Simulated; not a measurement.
# Charge state −1 of V_O (site 1) in Sc2Si2O7 (C2/m), part 2 of 2

How does the lattice of Sc2Si2O7 (C2/m) respond to V_O (site 1) at charge −1, and which states lie at the filling edge? The model is a cell of 88 host atoms with 1 O taken out.

Plane-wave PAW DFT, PBEsol; relaxation and single points of a defect supercell at fixed charge in a uniform background.

So far: The starting structure; Relaxation, PBEsol.

## (3) Levels and charges at this geometry

Level of this step: plane-wave PAW DFT, PBEsol; single point of a charged defect supercell on the structure relaxed with PBEsol.

This run also reports how far each state near the gap is spread, and the spin density at the nuclei.

File qm1_M1.point/input.yaml:

```yaml
crystal:
  checkpoint: "../qm1_M1.relax.run"
  host: checkpoint
total_charge: -1
basis:
  ecutwfc: 420
  xc_grid: 2
hamiltonian:
  xc: pbesol
kpoints:
  mp_grid: { grid: [1, 1, 1] }
magnetization:
  spin_polarized: true
  initial_magnetization: 1
  spin_locking: { lock_magnetization: hard }
scf:
  occupations: { method: fermi_dirac, width: 0.01 }
  max_iter: 100
output:
  forces: true
  eigenvalues: true
  charged_corrections:
    epsilon: [[3.73, 0.0, 0.05], [0.0, 3.63, 0.0], [0.05, 0.0, 3.43]]
    static_epsilon: [[12.14, 0.0, -0.56], [0.0, 10.01, 0.0], [-0.56, 0.0, 9.26]]
    defect_position: [0.53924, 0.696638, 0.606704]
  eigenstates: { localisation: true }
  populations: true
  efg: {}
checkpoint:
  read: "../qm1_M1.relax.run"
  write: "../qm1_M1.point.run"
  compress: false
  write_wavefunctions: false
  write_every: 100000
```

Run with:

```console
$ dft run input.yaml --threads 4 --pin off --max-ram 6594MiB --backend cpu --events-out ev --progress --plain --runs-dir out
```

Numbers of over 12 decimals in the logs are rounded to 6 here.

The program printed:

```text
[...]
crystal.checkpoint: the structure is that of <dir>, a `relax` run, at its step 7: its result, under pbesol at a charge of -1 e; 87 atoms read, 0 with a starting moment; crystal.structure_sha256 for this input is
[...]
Crystal: 87 atoms, lattice volume = 1007.894 Å³
Basis set: ecut = 420 eV, 19713 PW (Γ), exchange–correlation on 144×144×128 points (8 copies of the dense FFT grid, shifted against one another)
Bands: 373, of which v1, the nominal top of the filled ones, is band 286 counted from 1 (285 counted from 0)
Symmetry: 1 space group operations
[...]
k-points: 1
[...]
Stability of the state it starts from, as read at its close in the collinear treatment: not read negative (Ritz values of 1 − χ₀K, real part plus size of imaginary part, from 1.1 to 1.3, by its mixing steps under no symmetry); [...]
Starting moments: Σ|m| = 1 μB on 87 of 87 sites; this step starts from the density that it was given
[...]
iter 1 solved again at ethr=9.86e-12 eV; its pass at ethr=3.10e-3 eV (dr2=5.63e-8 eV) is discarded
[...]
SCF iter   2: F=-74700.513586 eV  HF=-74700.513586 eV  |F-HF|=2.06e-8  |Δ(HF+E_count)|=   9.49e-9  Δρ=8.09e-7 (↑8.09e-7 ↓7.51e-7)  dr2=2.72e-8  dr2_m=2.21e-10  M=1.000 μB ∫|m|=1.145 μB  ethr=9.86e-12  ⟨swp⟩=1.0  Hψ=1500  notcnv=0
SCF 1 converged in 2 iterations: F = -74700.513586 eV  dr2 = 2.72e-8
[...]
SCF converged after 2 iterations
Magnetization: 1.0000 μB (286.0000 up, 285.0000 down)
Absolute magnetization: 1.1436 μB (∫|ρ↑−ρ↓|, with the PAW one-centre terms)
[...]
Per-site moments (μB) at R_I (Å): [(0.029817, 0.856712), (0.026858, 0.854885), (0.000405654, 0.667474), [... 84 left out ...]
Free energy (F): -74700.513586 eV
[...]
Internal energy: -74700.513568 eV  (E = F + TS)
E sigma→0 (E₀):  -74700.513577 eV
Entropy (-TS):   -0.000018 eV (-0.000 meV/atom)
Fermi energy:    10.527115 (↑ 10.556790, ↓ 9.166390) eV
[...]
--- Forces (eV/Å), atoms counted from 1 ---
  atom   1  Sc     0.00157983    -0.00309547     0.00085694
  atom   2  Sc    -0.00324591    -0.00062443    -0.00195774
  [... 24 atoms left out ...]
  atom  27  O      0.00238770    -0.00351154     0.00725749
  [... 7 atoms left out ...]
  atom  35  Sc    -0.00756648    -0.01479807    -0.00397727
  [... 7 atoms left out ...]
  atom  43  O      0.00276564    -0.00688291     0.00349453
  [... 33 atoms left out ...]
  atom  77  O     -0.00308946     0.00859105     0.00220059
  atom  78  Sc     0.01376878     0.00308688    -0.00636086
  [... 1 atom left out ...]
  atom  80  Si    -0.00691218    -0.00535873     0.00474789
  [... 2 atoms left out ...]
  atom  83  O     -0.00881966     0.01853040     0.00448317
  [... 1 atom left out ...]
  atom  85  O      0.00265389     0.00956392     0.00467556
  atom  86  O     -0.01095055     0.00243799    -0.00669425
  atom  87  O     -0.00515146     0.00425364    -0.00790243
  max |Σ_I F_I| component: 1.77e-5 eV/Å
--- PAW observables at the nuclei: V_zz in 10²¹ V/m², potentials from the cell's mean, atoms counted from 1 ---
  [... 52 lines on atoms farther from the defect left out ...]
  atom  27  O  V_zz =    +5.370399   η = 0.2523   by run symmetry: allowed
            electrostatic potential = -622.117109 V   contact ρ = 2141.954202 e/Å³   contact ρ_s (e/Å³): all electrons -0.005234, valence -0.008875
  [... 14 lines on atoms farther from the defect left out ...]
  atom  35  Sc V_zz =    -3.671283   η = 0.7077   by run symmetry: allowed
[...]
atom  43  O  V_zz =    +5.329490   η = 0.8643   by run symmetry: allowed
[...]
atom  77  O  V_zz =    +5.388491   η = 0.7127   by run symmetry: allowed
[...]
atom  78  Sc V_zz =    +5.721297   η = 0.2061   by run symmetry: allowed
[...]
atom  80  Si V_zz =    -5.569552   η = 0.3843   by run symmetry: allowed
[...]
atom  83  O  V_zz =    +4.499062   η = 0.2227   by run symmetry: allowed
[...]
atom  85  O  V_zz =    +8.824677   η = 0.1357   by run symmetry: allowed
[...]
atom  86  O  V_zz =    +5.541279   η = 0.8361   by run symmetry: allowed
[...]
atom  87  O  V_zz =    +5.838901   η = 0.6960   by run symmetry: allowed
[...]
F Makov-Payne    = n/a  (the rows are of the electrons' constant alone; dft place-levels tells what screens the charge)
[...]
--- Band table (eV) ---
[...]
--- Löwdin populations: 87 sites ---
  site symbol       q [e]    m [muB]
     0     Sc      9.7411     0.0547
     1     Sc      9.7447     0.0492
  [... 24 atoms left out ...]
    26      O      6.7600    -0.0020
  [... 7 atoms left out ...]
    34     Sc      9.8573     0.1738
  [... 7 atoms left out ...]
    42      O      6.7486    -0.0006
  [... 33 atoms left out ...]
    76      O      6.7439    -0.0002
    77     Sc      9.8036     0.0472
  [... 1 atom left out ...]
    79     Si      3.0553     0.0015
  [... 2 atoms left out ...]
    82      O      6.7411    -0.0010
  [... 1 atom left out ...]
    84      O      6.7809     0.0000
    85      O      6.7305    -0.0005
    86      O      6.7244    -0.0011
  spilling = 0.008026 (of n_electrons = 571.000000)
```

Elapsed: 26 s, on 4 threads of Arm Neoverse V2, shared host; peak memory 2.1 GiB.

From eigenstates.tsv, first k-point; energies on the run's zero. The participation number counts the atoms that a state is spread over, of 87; bands count from 0.

```tsv
spin	band	energy (eV)	occupation	participation	largest share on	share
down	279	5.916	1.00	19.6	O66	0.12
down	280	5.920	1.00	43.3	O42	0.04
down	281	5.931	1.00	32.4	O22	0.06
down	282	6.014	1.00	22.4	O55	0.10
down	283	6.135	1.00	7.6	O87	0.29
down	284	7.742	1.00	4.7	Si80	0.42
down	285	10.591	0.00	28.1	Sc23	0.05
down	286	10.758	0.00	6.2	Sc78	0.34
down	287	10.920	0.00	22.2	Sc78	0.10
down	288	11.016	0.00	9.4	Sc35	0.30
down	289	11.042	0.00	15.8	Sc45	0.15
up	280	5.921	1.00	43.4	O42	0.04
up	281	5.930	1.00	33.0	O22	0.06
up	282	6.013	1.00	22.5	O55	0.10
up	283	6.135	1.00	7.6	O87	0.29
up	284	7.723	1.00	4.8	Si80	0.42
up	285	10.463	1.00	22.7	Sc35	0.13
up	286	10.650	0.00	8.2	Sc35	0.25
up	287	10.823	0.00	19.1	Sc78	0.13
up	288	10.927	0.00	14.3	Sc35	0.21
up	289	10.960	0.00	18.8	Sc35	0.14
up	290	10.981	0.00	19.1	Sc13	0.12
```

Under PBEsol at the zone centre alone, the highest filled state is spin up, spread over 23 of 87 atoms, and the lowest empty one, 0.13 eV above it, is spin down, spread over 28 of 87 atoms.

Löwdin populations of the atoms near the centre, and their excess over far atoms of the same element, which can also hold differences between inequivalent host sites (the log counts sites from 0):

```tsv
atom	distance from the centre (Å)	electrons	excess
Si80	1.40	3.055	0.694
Sc35	2.09	9.857	0.117
Sc78	2.28	9.804	0.063
O27	2.46	6.760	-0.002
O85	2.62	6.781	0.019
O83	2.63	6.741	-0.020
O87	2.67	6.724	-0.037
O86	2.68	6.731	-0.031
```

The largest moments in the atoms' spheres: Sc35 0.09, Sc34 0.05, Sc12 0.04, Sc23 0.04, Sc24 0.04, Sc13 0.03 μB.

Isotropic hyperfine couplings from the contact spin densities (Fermi contact term with core polarisation, no dipolar part), the largest:

```tsv
atom	isotope	distance from the centre (Å)	contact spin density (e/Å³)	A (MHz)
Sc35	45Sc	2.09	-0.0995	-16.0
Si37	29Si	3.39	0.0849	-11.2
Si26	29Si	4.08	0.0834	-11.0
Si58	29Si	4.25	0.0724	-9.5
Si80	29Si	1.40	-0.0649	8.6
Si25	29Si	5.32	0.0591	-7.8
Si4	29Si	3.93	0.0467	-6.1
Si3	29Si	6.93	0.0441	-5.8
Sc68	45Sc	4.68	-0.0350	-5.6
Si15	29Si	4.02	0.0417	-5.5
```

## (4) A variation

A result that moves with a numerical setting isn't converged in it, so settings are changed against the first run's last step.

File qm1_M1.try0/input.yaml:

```yaml
crystal:
  lattice:
    - [6.47940647, -8.4892219, -0.00147621]
    - [6.47940647, 8.4892219, -0.00147621]
    - [-2.05694992, 0.0, 9.16228642]
  atoms:
    - { symbol: Sc, position: [0.15566041, 0.34508953, -0.00015318] }
    - { symbol: Sc, position: [0.34461825, 0.15469499, -0.00053089] }
[... 5 atom lines left out ...]
    - { symbol: O, position: [0.30204394, 0.45959077, 0.39466622] }
[... 18 atom lines left out ...]
    - { symbol: O, position: [0.46288635, 0.79830985, 0.40278105] }
[... 7 atom lines left out ...]
    - { symbol: Sc, position: [0.34288981, 0.65176556, 0.50173107] }
[... 2 atom lines left out ...]
    - { symbol: O, position: [0.46193504, 0.80325197, 0.89470639] }
[... 4 atom lines left out ...]
    - { symbol: O, position: [0.30253738, 0.80076355, 0.64141596] }
[... 33 atom lines left out ...]
    - { symbol: O, position: [0.69795145, 0.69846245, 0.35950989] }
    - { symbol: Sc, position: [0.66158512, 0.8509164, 0.49460034] }
[... 1 atom line left out ...]
    - { symbol: Si, position: [0.60050941, 0.62376553, 0.68937038] }
[... 2 atom lines left out ...]
    - { symbol: O, position: [0.69379467, 0.54334479, 0.60222657] }
[... 1 atom line left out ...]
    - { symbol: O, position: [0.50312472, 0.50114924, 0.75122352] }
    - { symbol: O, position: [0.79966144, 0.80581116, 0.63769591] }
    - { symbol: O, position: [0.69502549, 0.70180986, 0.85424374] }
  host:
    repeats: [2, 2, 2]
    atoms:
      - { symbol: Sc, position: [0.30955155, 0.69044845, 0.0] }
      - { symbol: Sc, position: [0.69044845, 0.30955155, 0.0] }
      # ... 9 more atoms of the perfect host
total_charge: -1
basis:
  ecutwfc: 420
  xc_grid: 1
hamiltonian:
  xc: pbesol
kpoints:
  mp_grid: { grid: [1, 1, 1] }
magnetization:
  spin_polarized: true
  initial_magnetization: 1
  spin_locking: { lock_magnetization: hard }
scf:
  occupations: { method: fixed }
  mixing: { preconditioner: none }
  max_iter: 100
output:
  forces: true
  eigenvalues: true
  charged_corrections:
    epsilon: [[3.73, 0.0, 0.05], [0.0, 3.63, 0.0], [0.05, 0.0, 3.43]]
    static_epsilon: [[12.14, 0.0, -0.56], [0.0, 10.01, 0.0], [-0.56, 0.0, 9.26]]
    defect_position: [0.53924, 0.696638, 0.606704]
```

The program printed:

```text
[...]
Crystal: 87 atoms, lattice volume = 1007.894 Å³
Basis set: ecut = 420 eV, 19713 PW (Γ)
Bands: 373, of which v1, the nominal top of the filled ones, is band 286 counted from 1 (285 counted from 0)
Symmetry: 1 space group operations
[...]
k-points: 1
[...]
Starting moments: Σ|m| = 1 μB on 87 of 87 sites
[...]
SCF iter   1: F=—  HF=-74728.879240 eV  |F-HF|=—  |Δ(HF+E_count)|=         —  Δρ=4.19e-2 (↑4.19e-2 ↓3.94e-2)  dr2=1.00e2  dr2_m=3.93e-1  M=1.000 μB ∫|m|=1.055 μB  β_m=0.30  ethr=3.10e-3  ⟨swp⟩=4.0  Hψ=2526  notcnv=0  defer=160
[...]
SCF iter  21: F=-74700.514611 eV  HF=-74700.514611 eV  |F-HF|=3.14e-9  |Δ(HF+E_count)|=  2.62e-10  Δρ=3.29e-7 (↑3.29e-7 ↓2.13e-7)  dr2=3.72e-9  dr2_m=3.91e-10  M=1.000 μB ∫|m|=1.145 μB  ethr=1.48e-12  ⟨swp⟩=2.5  Hψ=1326  notcnv=0
SCF 1 converged in 21 iterations: F = -74700.514611 eV  dr2 = 3.72e-9
[...]
SCF converged after 21 iterations
[...]
Magnetization: 1.0000 μB (286.0000 up, 285.0000 down)
Absolute magnetization: 1.1436 μB (∫|ρ↑−ρ↓|, with the PAW one-centre terms)
[...]
Per-site moments (μB) at R_I (Å): [(0.029817, 0.856712), (0.026857, 0.854885), (0.000405606, 0.667474), [... 84 left out ...]
Free energy (F): -74700.514611 eV
[...]
Internal energy: -74700.514611 eV  (E = F + TS)
E sigma→0 (E₀):  -74700.514611 eV
Fermi energy:    10.463079 (↑ 10.463079, ↓ 7.741583) eV
[...]
--- Forces (eV/Å), atoms counted from 1 ---
  atom   1  Sc     0.00160132    -0.00310640     0.00082864
  atom   2  Sc    -0.00325069    -0.00061802    -0.00197389
  [... 24 atoms left out ...]
  atom  27  O      0.00249306    -0.00351558     0.00718834
  [... 7 atoms left out ...]
  atom  35  Sc    -0.00766061    -0.01480233    -0.00395035
  [... 7 atoms left out ...]
  atom  43  O      0.00258961    -0.00693978     0.00352983
  [... 33 atoms left out ...]
  atom  77  O     -0.00289600     0.00862682     0.00216866
  atom  78  Sc     0.01372855     0.00313568    -0.00631456
  [... 1 atom left out ...]
  atom  80  Si    -0.00709702    -0.00490408     0.00484763
  [... 2 atoms left out ...]
  atom  83  O     -0.00882837     0.01855994     0.00453487
  [... 1 atom left out ...]
  atom  85  O      0.00267787     0.00958092     0.00471917
  atom  86  O     -0.01101158     0.00253177    -0.00674152
  atom  87  O     -0.00508947     0.00433792    -0.00784771
  max |Σ_I F_I| component: 1.02e-3 eV/Å
[...]
--- Band table (eV) ---
[...]
```

The job ended after 47 s (4 threads; peak memory 2.1 GiB).

The change under test: scf.mixing.preconditioner = "none" and basis.xc_grid = 1 (was 2). Keys that steer the run, such as step limits, occupations and the start, can differ too, as the input shows.

The energy moves by -0.001 eV against the sound run on this structure.

From the caveats of place-levels on the PBEsol run of this state at the zone centre alone, each cut to its opening words:

- charge −1 (1 μB): how wide its charge is, is not read beside other atoms or cores, and a band state would take no correction
- charge −1 (1 μB): its only k-point is the zone centre, where a defect's energies can be off by tenths of an eV or more
- charge −1 (1 μB): a band-filling correction moves a carrier to the host's band edge, which changes its energy by -0.077 eV
- charge −1 (1 μB): its displacements don't fall off away from the defect: farther atoms stand 0.016 Å off the host's places
- charge −1 (1 μB): flagged: stability check not made

## (5) Summary of results

```json
{
  "charge": "−1",
  "total moment": "1.00 μB, locked in the input",
  "energy gained in the first finished relaxation of this state as set up": "1.28 eV, from the randomly displaced start",
  "largest displacement from the ideal sites": "0.24 Å",
  "atoms nearest to the centre": "Si 1.40, Sc 2.09, Sc 2.28, O 2.46, O 2.62, O 2.63, O 2.67, O 2.68 Å",
  "highest filled state at the first k-point": "spin up, spread over 23 of 87 atoms",
  "lowest empty state at the first k-point": "0.13 eV above it, spin down, spread over 28 of 87 atoms"
}
```

In words: At charge −1 the cell relaxes by 1.28 eV from its start (a figure that depends in part on that start) in its first finished relaxation; after the last one (PBEsol) atoms stand up to 0.24 Å from the ideal sites; at the first k-point the highest filled state is spread over 23 of 87 atoms and the lowest empty one lies 0.13 eV above it. place-levels (PBEsol) holds charge −1 at 1 μB, and puts (0/−1) at 4.42 eV (with band filling) above the valence top, with a gap of 4.42 eV. The energy fell by 1.283 eV from the randomly displaced start; against the sites as typed, Si80 ends farthest off, by 0.24 Å, once the mean shift is taken out. Under PBEsol at the zone centre alone, the place-levels run that reads this state adds a band-filling term of -0.08 eV, which it does where it finds carriers beyond a band edge of the host. Under PBEsol the spin or a carrier reads as spread out; as far as it is, those hyperfine couplings shrink as the cell grows and aren't those of a centre alone. Limits: sampling at the zone centre alone can move energies of charged and open-shell states by tenths of an eV or more in cells of this size; PBEsol makes the gap too small and tends to spread out bound carriers.

[Logs are printed without paths, hosts, clocks, repeated set-up lines and the standing remarks that a program may print on its own settings, such as how far it seeks lower states.]

[Hosts, paths, dates, database ids (printed as entryN), source tags and the programs' standing remarks are cut or masked in the printed files.]

[A defect's name tells the site on which it was built; relaxed atoms can leave that site.]

[For some hosts the program warned that the k-mesh of the response run may be too coarse for force constants and the static dielectric constant; such warnings are not shown here.]
